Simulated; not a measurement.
# Optical response of RbS3F (model structure), part 2 of 2

What colour and refractive index does RbS3F (model structure) have at this level of theory? The structure is a model built here, which may or may not match a known phase. It was built so: All Cl replaced by F and O replaced by S in the R3m structure of RbClO3.

DFT, PBE, plane-wave PAW, default files, scalar-relativistic, independent-particle optical response without local fields.

So far. Step 3 (Ground state and bands): There is a gap, 1.20 eV on the path, so no carriers' term is needed. The cell is left with a pressure of 0.0 GPa after its relaxation.

### Step 4. Spectrum

With the density converged, the vertical transitions are summed over the zone.

This step: DFT, PBE, plane-wave PAW, default files, scalar-relativistic, independent-particle optical response without local fields.

File input.yaml:

```yaml
crystal:
  lattice:
    - [3.4151052075, 1.9717119126, 3.2168762148]
    - [-3.4151052075, 1.9717119126, 3.2168762148]
    - [0.0, -3.94342382, 3.216876218]
  atoms:
    - { symbol: Rb, position: [0.1044577181, 0.1044577181, 0.1044577181] }
    - { symbol: S, position: [-0.0636207984, 0.6253555855, 0.6253555855] }
    - { symbol: S, position: [0.6253555855, 0.6253555855, -0.0636207984] }
    - { symbol: S, position: [0.6253555855, -0.0636207984, 0.6253555855] }
    - { symbol: F, position: [0.3695519093, 0.3695519093, 0.3695519093] }
kpoints:
  mp_grid: { grid: [5, 5, 5] }
scf:
  occupations: { method: fixed }
hamiltonian:
  xc: pbe
  pseudopotentials: { kind: paw }
output:
  optics:
    e_range: [0, 40]
    de: 0.05
    sigma: 0.2
    nscf_kmesh: { grid: [5, 5, 5] }
    bands: auto
```

Started as:

```
$ dft run input.yaml --threads 2 --pin off --max-ram 5120MiB --backend cpu --events-out ev --progress --plain --runs-dir out
```

Elapsed: 49 s, on 2 threads of Arm Neoverse V2, shared host; peak memory 0.77 GiB; 97 s of CPU time.

This step gave:

```
electronic dielectric constant ε∞, mean over x, y and z (by symmetry where fewer were run)                                                          : 4.573
absorption onset, first axis (α over 10⁴ cm⁻¹, or the direct gap if that lies higher)                                                               : 1.541 eV
main peak of Im epsilon, first axis                                                                                                                 : 5.572 eV
centre of weight of the strongest loss peak in the window                                                                                           : 21.01 eV
photocurrent from vertical transitions in a film 500 nm thick on a perfect mirror (two passes), AM1.5G, no front reflection, all carriers collected : 24.57 mA/cm²
least direct gap on the mesh                                                                                                                        : 1.431 eV
bands summed                                                                                                                                        : 88
spectra valid up to                                                                                                                                 : 33.01 eV
program's estimate of the k-sum error in Im epsilon                                                                                                 : 0.1 %
electrons in the f-sum                                                                                                                              : 26.21
```

Some rows of optics.tsv:

```text
# chains_run = together
# ended_by = wanted_rows_settled
# boundable_up_to_ev = 33.006966
# wanted_up_to_ev = 24.768042
# change_inside_cells = 0.0004 (estimated)
# bound_at_0(xx yy zz) = bounded bounded bounded
# bounded_ranges_ev_xx = 0.000000-27.850000
# bounded_ranges_ev_yy = 0.000000-27.850000
# bounded_ranges_ev_zz = 0.000000-26.550000
0.000000	0.000000e0	0.000000e0	0.000000e0	0.000000e0	0.000000e0	0.000000e0	5.215117e0	5.215117e0	3.236814e0	-3.692230e-20	3.328651e-19	-1.068096e-9	0.000000e0	0.000000e0	0.000000e0	5.231504e0	5.231504e0	3.254941e0	0.000000e0	0.000000e0	0.000000e0	0.000000e0	0.000000e0	0.000000e0
1.300000	9.266854e-2	9.266854e-2	4.113218e-1	1.445603e-18	0.000000e0	1.720425e-10	5.725638e0	5.725638e0	3.935877e0	6.939326e-19	-3.209690e-19	-9.663011e-10	2.825991e-3	2.825991e-3	2.626523e-2	5.742036e0	5.742036e0	3.954016e0	9.266854e-2	9.266854e-2	4.113218e-1	2.809877e-3	2.809877e-3	2.602738e-2
2.600000	8.703065e-1	8.703065e-1	6.856343e-1	0.000000e0	1.734723e-18	-9.970550e-11	7.655891e0	7.655891e0	3.234990e0	1.280398e-18	8.262069e-19	-2.386867e-9	1.465900e-2	1.465900e-2	6.269942e-2	7.672320e0	7.672320e0	3.253165e0	8.703065e-1	8.703065e-1	6.856343e-1	1.459709e-2	1.459709e-2	6.203053e-2
3.900000	6.183960e0	6.183960e0	7.593384e-1	-9.251859e-18	-2.312965e-18	-2.928780e-9	8.938919e0	8.938919e0	2.983102e0	8.947844e-18	-2.744170e-18	-3.215576e-9	5.234184e-2	5.234184e-2	8.013711e-2	8.955400e0	8.955400e0	3.001335e0	6.183960e0	6.183960e0	7.593384e-1	5.221151e-2	5.221151e-2	7.922476e-2
5.200000	2.919359e0	2.919359e0	2.109185e-2	1.850372e-17	-1.387779e-17	-1.564789e-9	7.277045e0	7.277045e0	3.489703e0	6.300072e-18	-2.160321e-18	-2.044805e-9	4.748620e-2	4.748620e-2	1.731896e-3	7.293601e0	7.293601e0	3.508021e0	2.919359e0	2.919359e0	2.109185e-2	4.730060e-2	4.730060e-2	1.713857e-3
6.500000	3.813540e0	3.813540e0	2.044890e0	0.000000e0	9.251859e-18	-9.549029e-10	5.636718e0	5.636718e0	5.346211e0	-8.124523e-18	-3.175544e-18	-1.568460e-10	8.233800e-2	8.233800e-2	6.241356e-2	5.653371e0	5.653371e0	5.364639e0	3.813540e0	3.813540e0	2.044890e0	8.200511e-2	8.200511e-2	6.203982e-2
7.800000	7.859431e0	7.859431e0	2.414970e0	0.000000e0	-1.850372e-17	-2.939492e-9	2.725422e-1	2.725422e-1	2.012008e0	1.979861e-17	1.339630e-17	9.391462e-10	1.270829e-1	1.270829e-1	2.444239e-1	2.893154e-1	2.893154e-1	2.030572e0	7.859431e0	7.859431e0	2.414970e0	1.270635e-1	1.270635e-1	2.425813e-1
9.100000	1.574397e0	1.574397e0	1.758531e0	-9.251859e-18	4.625929e-18	9.941474e-11	-2.875398e-1	-2.875398e-1	2.575377e0	6.139058e-18	-2.787701e-18	1.545703e-9	6.146615e-1	6.146615e-1	1.808258e-1	-2.706211e-1	-2.706211e-1	2.594106e0	1.574397e0	1.574397e0	1.758531e0	6.169360e-1	6.169360e-1	1.790433e-1
10.400000	2.765238e0	2.765238e0	3.771360e0	3.469447e-18	0.000000e0	5.432102e-10	-2.087188e-1	-2.087188e-1	1.733147e0	2.370867e-18	-1.095448e-18	1.048423e-9	3.595839e-1	3.595839e-1	2.189220e-1	-1.916281e-1	-1.916281e-1	1.752071e0	2.765238e0	2.765238e0	3.771360e0	3.599041e-1	3.599041e-1	2.180871e-1
11.700000	1.005301e0	1.005301e0	2.703047e0	0.000000e0	0.000000e0	9.166216e-10	-8.572712e-1	-8.572712e-1	7.914039e-1	-9.621503e-19	-6.335561e-19	8.901280e-10	5.759242e-1	5.759242e-1	3.407438e-1	-8.399797e-1	-8.399797e-1	8.105556e-1	1.005301e0	1.005301e0	2.703047e0	5.857729e-1	5.857729e-1	3.394311e-1
13.000000	8.136870e-1	8.136870e-1	2.182376e0	-1.156482e-18	-1.156482e-18	7.389621e-10	-4.491748e-1	-4.491748e-1	6.247299e-1	3.898109e-19	-4.578061e-20	5.798066e-10	9.419369e-1	9.419369e-1	4.235113e-1	-4.316510e-1	-4.316510e-1	6.441450e-1	8.136870e-1	8.136870e-1	2.182376e0	9.590738e-1	9.590738e-1	4.214962e-1
14.300000	3.774391e-1	3.774391e-1	2.219639e0	5.782412e-19	0.000000e0	9.946129e-10	3.110855e-1	3.110855e-1	4.524561e-1	1.185063e-18	-1.461066e-20	7.632673e-11	1.577695e0	1.577695e0	4.325505e-1	3.288760e-1	3.288760e-1	4.721741e-1	3.774391e-1	3.774391e-1	2.219639e0	1.506023e0	1.506023e0	4.310191e-1
15.600000	6.630003e-1	6.630003e-1	1.265743e0	1.879284e-18	-2.312965e-18	3.254238e-10	1.137790e0	1.137790e0	5.924855e-1	2.007212e-19	-2.084891e-18	-2.944126e-10	3.823233e-1	3.823233e-1	6.480540e-1	1.155886e0	1.155886e0	6.125503e-1	6.630003e-1	6.630003e-1	1.265743e0	3.733864e-1	3.733864e-1	6.401296e-1
16.900000	1.181551e0	1.181551e0	1.654595e0	2.312965e-18	5.782412e-19	2.553991e-10	1.092593e-1	1.092593e-1	-1.545414e-1	-1.220210e-18	1.584400e-18	-1.424273e-10	8.391695e-1	8.391695e-1	5.991505e-1	1.277039e-1	1.277039e-1	-1.340800e-1	1.181551e0	1.181551e0	1.654595e0	8.365727e-1	8.365727e-1	6.004345e-1
18.200000	1.596483e0	1.596483e0	1.077936e0	2.312965e-18	2.312965e-18	-2.799665e-10	3.508935e-1	3.508935e-1	2.166859e-1	-1.636432e-18	-8.001687e-19	-7.245936e-11	5.975119e-1	5.975119e-1	8.916679e-1	3.697366e-1	3.697366e-1	2.376007e-1	1.596483e0	1.596483e0	1.077936e0	5.944907e-1	5.944907e-1	8.847145e-1
19.500000	7.780962e-1	7.780962e-1	1.047656e0	0.000000e0	0.000000e0	1.455367e-10	4.879005e-2	4.879005e-2	3.377752e-1	-6.194111e-19	-3.535949e-19	1.560245e-10	1.280155e0	1.280155e0	8.646343e-1	6.808922e-2	6.808922e-2	3.592096e-1	7.780962e-1	7.780962e-1	1.047656e0	1.275422e0	1.275422e0	8.541036e-1
20.800000	3.866753e-1	3.866753e-1	7.192805e-1	-8.673617e-19	0.000000e0	1.795752e-10	-1.930641e-2	-1.930641e-2	-1.249900e-1	9.927256e-19	-2.431401e-19	-5.705907e-11	2.579718e0	2.579718e0	1.349527e0	5.166520e-4	5.166520e-4	-1.029580e-1	3.866753e-1	3.866753e-1	7.192805e-1	2.586144e0	2.586144e0	1.362365e0
22.100000	3.004891e-1	3.004891e-1	4.347098e-1	4.336809e-19	0.000000e0	7.246640e-11	4.104945e-1	4.104945e-1	1.471350e-1	1.355396e-18	-8.785361e-19	-1.421891e-10	1.161089e0	1.161089e0	2.063940e0	4.309227e-1	4.309227e-1	1.698583e-1	3.004891e-1	3.004891e-1	4.347098e-1	1.088775e0	1.088775e0	1.995689e0
23.400000	2.848650e-1	2.848650e-1	2.992001e-1	5.782412e-19	-3.975408e-19	7.739574e-12	3.845372e-1	3.845372e-1	2.968626e-1	1.097200e-18	6.453151e-20	-4.733591e-11	1.243860e0	1.243860e0	1.684229e0	4.056702e-1	4.056702e-1	3.203924e-1	2.848650e-1	2.848650e-1	2.992001e-1	1.159324e0	1.159324e0	1.556939e0
24.700000	1.739249e-1	1.739249e-1	2.076462e-1	2.891206e-19	-2.891206e-19	1.820629e-11	4.375230e-1	4.375230e-1	3.785667e-1	3.339040e-19	5.168212e-19	-3.183078e-11	7.845897e-1	7.845897e-1	1.113804e0	4.594859e-1	4.594859e-1	4.030482e-1	1.739249e-1	1.739249e-1	2.076462e-1	7.205523e-1	7.205523e-1	1.010125e0
26.000000	2.083414e-1	2.083414e-1	1.996208e-1	3.614007e-19	5.782412e-19	-4.708304e-12	5.183666e-1	5.183666e-1	4.496802e-1	2.742432e-19	-1.970753e-19	-3.708411e-11	6.675255e-1	6.675255e-1	8.246724e-1	5.413218e-1	5.413218e-1	4.753028e-1	2.083414e-1	2.083414e-1	1.996208e-1	6.192611e-1	6.192611e-1	7.511285e-1
```

The Im ε has structure finer than the step of the table below, so its rows give means over 1 eV, whole bins alone (the curve runs from 0 to 26.5 eV). Peaks (eV: height): E ∥ x or y 3.0: 3.10, 4.1: 7.56, 5.6: 10.2, 7.8: 7.86, 9.9: 3.14, 16.6: 1.74; E ∥ z 1.5: 1.12, 7.4: 3.82, 8.2: 2.83, 10.5: 3.81, 11.6: 2.77, 14.3: 2.22, 16.6: 1.85.

Table of Im ε by photon energy; means over each step:

| photon energy (eV) | E ∥ x or y | E ∥ z |
| --- | --- | --- |
| 1 | 0.0467 | 0.197 |
| 2 | 0.355 | 0.560 |
| 3 | 1.99 | 0.646 |
| 4 | 5.46 | 0.441 |
| 5 | 3.84 | 0.0647 |
| 6 | 4.27 | 0.640 |
| 7 | 5.77 | 3.16 |
| 8 | 6.22 | 2.71 |
| 9 | 1.89 | 1.87 |
| 10 | 2.83 | 3.24 |
| 11 | 2.20 | 2.60 |
| 12 | 0.964 | 2.31 |
| 13 | 0.826 | 2.04 |
| 14 | 0.399 | 2.02 |
| 15 | 0.362 | 1.49 |
| 16 | 0.949 | 1.38 |
| 17 | 1.18 | 1.43 |
| 18 | 1.39 | 1.02 |
| 19 | 0.960 | 0.982 |
| 20 | 0.712 | 1.07 |
| 21 | 0.356 | 0.679 |
| 22 | 0.321 | 0.466 |
| 23 | 0.340 | 0.344 |
| 24 | 0.267 | 0.306 |
| 25 | 0.188 | 0.247 |
| 26 | 0.222 | 0.210 |

The Re ε by photon energy:

| photon energy (eV) | E ∥ x or y | E ∥ z |
| --- | --- | --- |
| 0 | 5.23 | 3.25 |
| 1 | 5.47 | 3.50 |
| 2 | 5.96 | 3.14 |
| 3 | 6.48 | 2.92 |
| 4 | 7.52 | 2.78 |
| 5 | 4.62 | 3.30 |
| 6 | -0.108 | 4.61 |
| 7 | 2.73 | 4.40 |
| 8 | -1.26 | 2.54 |
| 9 | -0.570 | 2.45 |
| 10 | -0.205 | 2.24 |
| 11 | -1.69 | 0.437 |
| 12 | -0.438 | 0.850 |
| 13 | -0.432 | 0.644 |
| 14 | 0.206 | 0.782 |
| 15 | 0.718 | -0.116 |
| 16 | 1.06 | 0.453 |
| 17 | 0.220 | -0.230 |
| 18 | 0.637 | 0.321 |
| 19 | 0.00508 | 0.482 |
| 20 | 0.0544 | 0.00257 |
| 21 | 0.0988 | -0.00477 |
| 22 | 0.396 | 0.144 |
| 23 | 0.314 | 0.200 |
| 24 | 0.371 | 0.358 |
| 25 | 0.503 | 0.439 |
| 26 | 0.541 | 0.475 |

The reflectivity at normal incidence has structure finer than the step of the table below, so its rows give means over 1 eV, whole bins alone (the curve runs from 0 to 26.5 eV). Peaks (eV: height): E ∥ x or y 4.0: 31.4, 5.8: 41.1, 8.7: 60.0, 11.1: 46.0, 13.2: 34.0, 16.9: 14.9, 20.8: 22.4; E ∥ z 7.3: 19.3, 10.6: 21.7, 11.7: 17.3, 15.0: 20.1, 17.0: 22.1, 20.8: 21.4, 21.6: 18.0.

The reflectivity at normal incidence by photon energy; means over each step:

| photon energy (eV) | E ∥ x or y (%) | E ∥ z (%) |
| --- | --- | --- |
| 1 | 16.2 | 9.57 |
| 2 | 18.0 | 7.99 |
| 3 | 21.2 | 7.56 |
| 4 | 28.9 | 7.06 |
| 5 | 21.7 | 8.57 |
| 6 | 25.2 | 13.6 |
| 7 | 27.3 | 18.3 |
| 8 | 38.1 | 14.3 |
| 9 | 34.5 | 10.3 |
| 10 | 23.0 | 17.1 |
| 11 | 38.0 | 16.6 |
| 12 | 30.5 | 14.8 |
| 13 | 29.4 | 13.8 |
| 14 | 12.9 | 14.1 |
| 15 | 2.10 | 16.5 |
| 16 | 4.08 | 9.93 |
| 17 | 9.64 | 17.1 |
| 18 | 11.5 | 12.5 |
| 19 | 17.2 | 9.64 |
| 20 | 17.1 | 15.2 |
| 21 | 16.9 | 17.8 |
| 22 | 6.56 | 14.7 |
| 23 | 6.91 | 11.0 |
| 24 | 5.80 | 7.38 |
| 25 | 3.29 | 5.32 |
| 26 | 2.78 | 4.12 |

Values under 1 per cm are given as 1. Absorption coefficient against photon energy:

| photon energy (eV) | E ∥ x or y (1/cm) | E ∥ z (1/cm) |
| --- | --- | --- |
| 0.0 | 1 | 1 |
| 0.5 | 1 | 1 |
| 1.0 | 17.7 | 89.9 |
| 1.5 | 9054 | 45221 |
| 2.0 | 20018 | 25423 |
| 2.5 | 19308 | 38218 |
| 3.0 | 1.8e5 | 77155 |
| 3.5 | 66287 | 28076 |
| 4.0 | 4.9e5 | 89827 |
| 4.5 | 6.8e5 | 15706 |
| 5.0 | 1.4e5 | 5336 |
| 5.5 | 9.3e5 | 14210 |
| 6.0 | 6.2e5 | 69187 |
| 6.5 | 5.0e5 | 2.9e5 |
| 7.0 | 1.0e6 | 5.1e5 |
| 7.5 | 1.0e6 | 7.6e5 |
| 8.0 | 1.6e6 | 5.7e5 |
| 8.5 | 1.8e6 | 6.5e5 |
| 9.0 | 9.5e5 | 4.7e5 |
| 9.5 | 8.7e5 | 5.9e5 |
| 10.0 | 1.3e6 | 9.5e5 |
| 10.5 | 1.3e6 | 1.2e6 |
| 11.0 | 1.7e6 | 1.1e6 |
| 11.5 | 1.3e6 | 9.9e5 |
| 12.0 | 9.9e5 | 1.1e6 |
| 12.5 | 1.1e6 | 1.0e6 |
| 13.0 | 1.1e6 | 1.2e6 |
| 13.5 | 7.0e5 | 1.1e6 |
| 14.0 | 4.9e5 | 1.2e6 |
| 14.5 | 3.6e5 | 1.4e6 |
| 15.0 | 2.9e5 | 1.4e6 |
| 15.5 | 4.0e5 | 9.5e5 |
| 16.0 | 6.5e5 | 1.1e6 |
| 16.5 | 1.1e6 | 1.3e6 |
| 17.0 | 1.0e6 | 1.6e6 |
| 17.5 | 9.3e5 | 1.2e6 |
| 18.0 | 1.3e6 | 1.1e6 |
| 18.5 | 1.5e6 | 1.1e6 |
| 19.0 | 1.3e6 | 1.1e6 |
| 19.5 | 1.2e6 | 1.2e6 |
| 20.0 | 1.2e6 | 1.5e6 |
| 20.5 | 1.1e6 | 1.4e6 |
| 21.0 | 7.0e5 | 1.1e6 |
| 21.5 | 5.8e5 | 1.2e6 |
| 22.0 | 4.6e5 | 8.8e5 |
| 22.5 | 7.0e5 | 8.4e5 |
| 23.0 | 6.1e5 | 7.1e5 |
| 23.5 | 5.3e5 | 6.0e5 |
| 24.0 | 5.2e5 | 5.9e5 |
| 24.5 | 3.5e5 | 4.8e5 |
| 25.0 | 3.2e5 | 5.0e5 |
| 25.5 | 4.0e5 | 4.5e5 |
| 26.0 | 3.7e5 | 3.7e5 |
| 26.5 | 3.9e5 | 4.0e5 |

The loss function −Im 1/ε at q → 0 has structure finer than the step of the table below, so its rows give means over 1 eV, whole bins alone (the curve runs from 0 to 26.5 eV). Peaks (eV: height): E ∥ x or y 6.0: 0.511, 12.2: 1.17, 13.7: 2.29, 17.0: 1.04, 21.0: 3.02, 23.0: 1.59; E ∥ z 15.3: 0.884, 18.5: 1.09, 23.0: 2.22.

Table of loss function −Im 1/ε at q → 0 by energy loss; means over each step:

| energy loss (eV) | E ∥ x or y | E ∥ z |
| --- | --- | --- |
| 1 | 0.00139 | 0.0132 |
| 2 | 0.00966 | 0.0564 |
| 3 | 0.0411 | 0.0707 |
| 4 | 0.0692 | 0.0511 |
| 5 | 0.120 | 0.00617 |
| 6 | 0.186 | 0.0252 |
| 7 | 0.133 | 0.118 |
| 8 | 0.148 | 0.229 |
| 9 | 0.420 | 0.208 |
| 10 | 0.347 | 0.194 |
| 11 | 0.355 | 0.349 |
| 12 | 0.842 | 0.385 |
| 13 | 1.15 | 0.439 |
| 14 | 1.90 | 0.442 |
| 15 | 0.598 | 0.679 |
| 16 | 0.415 | 0.612 |
| 17 | 0.708 | 0.725 |
| 18 | 0.610 | 0.937 |
| 19 | 1.06 | 0.886 |
| 20 | 1.41 | 0.926 |
| 21 | 2.37 | 1.48 |
| 22 | 1.36 | 1.97 |
| 23 | 1.40 | 1.95 |
| 24 | 1.19 | 1.50 |
| 25 | 0.665 | 1.09 |
| 26 | 0.655 | 0.838 |

From ε follow the optical constants at some laser and lamp lines:

| wavelength (nm) | n xy | k xy | R (%) xy | 1/α xy | n z | k z | R (%) z | 1/α z |
| --- | --- | --- | --- | --- | --- | --- | --- | --- |
| 1064 | 2.37 | 0.005 | 16.5 | 18 µm | 1.93 | 0.024 | 10.1 | 3.4 µm |
| 800 | 2.42 | 0.065 | 17.2 | 980 nm | 1.83 | 0.296 | 9.5 | 215 nm |
| 532 | 2.54 | 0.041 | 19.0 | 1.0 µm | 1.78 | 0.107 | 8.0 | 396 nm |
| 450 | 2.82 | 0.365 | 23.4 | 98 nm | 1.78 | 0.206 | 8.4 | 173 nm |
| 405 | 2.54 | 0.586 | 21.1 | 55 nm | 1.69 | 0.246 | 7.4 | 131 nm |
| 365 | 2.50 | 0.236 | 18.8 | 123 nm | 1.67 | 0.096 | 6.4 | 303 nm |
| 193 | 2.38 | 0.573 | 19.0 | 27 nm | 2.34 | 0.340 | 17.0 | 45 nm |

Rows near the edge hang on the gap, which this functional as a rule makes too small, and phonon-assisted absorption is left out.

A polished face would reflect 15 % of daylight and look faintly blue (CIE x = 0.294, y = 0.307 under D65).

A film 1 µm thick would pass 13 % of daylight and look yellow-green in transmission (x = 0.370, y = 0.571). A larger true gap would move the edge to shorter wavelengths and change the colour.

At 1064 nm the birefringence n(z) − n(x) is -0.435: the crystal is uniaxial negative at this level.

The f-sum over the summed bands holds 26.2 of the cell's 34 electrons outside the frozen cores, 6 of which lie in bands more than 12 eV below the Fermi level, whose transitions come at higher energies. Up to 26 eV the strength has a mean oscillator energy of 7.8 eV, well above the main peak, so higher transitions carry much of it.

### Step 5. Static response with local fields

Perturbation theory gives the static response with local fields and the functional's kernel, and it needs no empty bands.

This step: DFT, PBE, plane-wave PAW, default files, scalar-relativistic, static field response by perturbation theory with local fields.

Changes to input.yaml since step 4:

```diff
@@ -18,8 +18,2 @@
   pseudopotentials: { kind: paw }
-output:
-  optics:
-    e_range: [0, 40]
-    de: 0.05
-    sigma: 0.2
-    nscf_kmesh: { grid: [5, 5, 5] }
-    bands: auto
+dielectric: {}
```

It took 49 s on 2 threads; peak memory 0.78 GiB.

Read-outs, printed or worked out from the files:

* electronic dielectric constant ε∞, mean over x, y and z (by symmetry where fewer were run): 3.696

ε∞ with local fields:

```
4.05 0.00 0.00
0.00 4.05 0.00
0.00 0.00 2.99
```

Diagonal elements. Born, by row:

| atom | Z*xx (e) | Z*yy (e) | Z*zz (e) |
| --- | --- | --- | --- |
| Rb1 | 1.263 | 1.263 | 1.537 |
| S2 | 0.712 | -0.148 | -0.126 |
| S3 | -0.578 | 1.142 | -0.126 |
| S4 | 0.712 | -0.148 | -0.126 |
| F5 | -2.108 | -2.108 | -1.16 |

The principal values of the ε∞ with local fields are 2.99, 4.05 and 4.05.

### Step 6. Outcome

```json
{
  "gap on the path": "1.20 eV",
  "least direct gap on the path": "1.40 eV",
  "electronic dielectric constant ε∞, mean over x, y and z (by symmetry where fewer were run) (independent particles)": "4.57",
  "absorption onset, first axis (α over 10⁴ cm⁻¹, or the direct gap if that lies higher)": "1.54 eV",
  "main peak of Im epsilon, first axis": "5.57 eV",
  "centre of weight of the strongest loss peak in the window, first axis": "21.0 eV",
  "photocurrent from vertical transitions in a film 500 nm thick on a perfect mirror (two passes), AM1.5G, no front reflection, all carriers collected": "24.6 mA/cm²",
  "electronic dielectric constant ε∞, mean over x, y and z (by symmetry where fewer were run) (static response with local fields)": "3.70"
}
```

At this level (PBE, independent particles) RbS3F has a mean ε∞ = 4.57 (3.70 with local fields) and n = 2.32 at 1550 nm (E ∥ x); absorption sets in near 1.5 eV, and Im ε peaks at 5.6 eV (E ∥ x). The cell grew by 4.4 % in volume. The gap is indirect (1.20 eV), so absorption without phonons can begin only at the direct gap of 1.40 eV. The absorption coefficient passes 10⁴ cm⁻¹ at 1.54 eV, in the infrared, so it absorbs across the visible. The strongest loss structure up to 26 eV has its centre of weight at 21.0 eV; a free-electron gas of the 26.2 electrons in the f-sum would put its plasmon at 16.7 eV. Distinct maxima of Im ε, read by a parabola through the highest points, lie at 4.10 eV (7.6), 5.57 eV (10), 7.04 eV (6.4) and 7.78 eV (7.9) for E ∥ x or y. The f-sum over the summed bands holds 26.2 of the cell's 34 electrons outside the frozen cores, 6 of which lie in bands more than 12 eV below the Fermi level, whose transitions come at higher energies. Up to 26 eV the strength has a mean oscillator energy of 7.8 eV, well above the main peak, so higher transitions carry much of it. A polished face would reflect 15 % of daylight and look faintly blue (CIE x = 0.294, y = 0.307 under D65). In the base spectrum excitons and phonon-assisted transitions are missing, and so are local fields; PBE gaps are as a rule too small, which pulls the onset down and ε∞ up. In the base run ε includes the program's bounded estimate of what the bands above those summed add.

[Logs are printed without paths, hosts, clocks, repeated set-up lines and the standing remarks that a program may print on its own settings, such as how far it seeks lower states.]

[Hosts, paths, dates, database ids (printed as entryN), source tags and the programs' standing remarks are cut or masked in the printed files.]
